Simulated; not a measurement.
Computed results, one entry a study. Some values are withheld and marked by numbers in brackets.

```xyz
28
Lattice="9.243 0.000 0.000 0.000 3.026 0.000 0.000 0.000 10.723" Properties=species:S:1:pos:R:3 pbc="T T T" subject="CaFe2O4: parallel and opposed starts" method="PBEsol with U = 4.5 eV on Fe d; plane-wave spin-polarised DFT, collinear, default PAW files, self-consistent single point (and 2 further levels or steps)" program="unnamed code" settings_of_one_run="cutoff 420 eV, 4×8×2 k-mesh, Fermi-Dirac occupations, smearing width 0.1 eV, start orbitals atoms, PAW set soft 2" cost="9 runs, 7.3 min in all on 16 threads of Arm Neoverse V2, shared host (the runs of this entry)" notes="In doubt: couplings from runs with rigid moments are approximate, which bears on exchange couplings and what follows from them; warnings of the run leave room for a lower electronic state (in some of the runs), so energies may not be the lowest and differences between runs may mislead. The program’s warnings: symmetry narrowed by occupation matrices. Functional: PBEsol with U = 4.5 eV on Fe d. The cell is a computed entry of a database, at its computed volume; whether it is the phase that this substance takes at low temperature was not checked, so the results belong to this structure alone" lowest_state_found="antiferromagnetic (initial antiferro +−−+−−++)" largest_site_moment_in_that_state="[2]" net_moment_a_cell_in_that_state="0 μB" next_state="[1]"
Ca    6.872    2.269    9.047
Ca    2.372    0.756    1.676
Ca    2.250    2.269    7.037
Ca    6.993    0.756    3.685
Fe    8.502    0.756    6.480
Fe    5.363    2.269    1.119
Fe    3.880    0.756    9.604
Fe    0.741    2.269    4.243
Fe    0.627    2.269    9.541
Fe    8.617    0.756    1.182
Fe    5.249    2.269    6.543
Fe    3.995    0.756    4.180
O     3.861    0.756    6.147
O     5.383    2.269    4.576
O     8.482    0.756    9.937
O     0.761    2.269    0.786
O     4.857    0.756    2.324
O     4.386    2.269    8.398
O     0.235    0.756    3.037
O     9.008    2.269    7.686
O     1.108    0.756    5.624
O     8.135    2.269    5.099
O     5.730    0.756   10.460
O     3.513    2.269    0.262
O     2.725    2.269    3.601
O     6.519    0.756    7.122
O     1.897    0.756    8.962
O     7.346    2.269    1.760
```

Fill in the bracketed values.

[1] next state (CaFe2O4): antiferromagnetic, 5.40 meV a magnetic atom higher. Of the runs that finished, the antiferromagnetic state from the start «antiferro +−−+−−++» lies lowest, with moments up to 3.89 μB, 5.4 meV a magnetic atom below the next, another antiferromagnetic state.
[2] largest site moment in that state (CaFe2O4): 3.89 μB. Of the runs that finished, the antiferromagnetic state from the start «antiferro +−−+−−++» lies lowest, with moments up to 3.89 μB, 5.4 meV a magnetic atom below the next, another antiferromagnetic state.

[Logs and program files are shortened in this print: banners, set-up blocks, solver, clock and traceback lines can be left out without a mark of their own.]

[Logs are printed without paths, hosts, clocks, repeated set-up lines and the standing remarks that a program may print on its own settings, such as how far it seeks lower states.]

[Hosts, paths, dates, database ids (printed as entryN), source tags and the programs' standing remarks are cut or masked in the printed files.]

[Where a cell is said to come from a database of computed structures, the database is the Materials Project.]
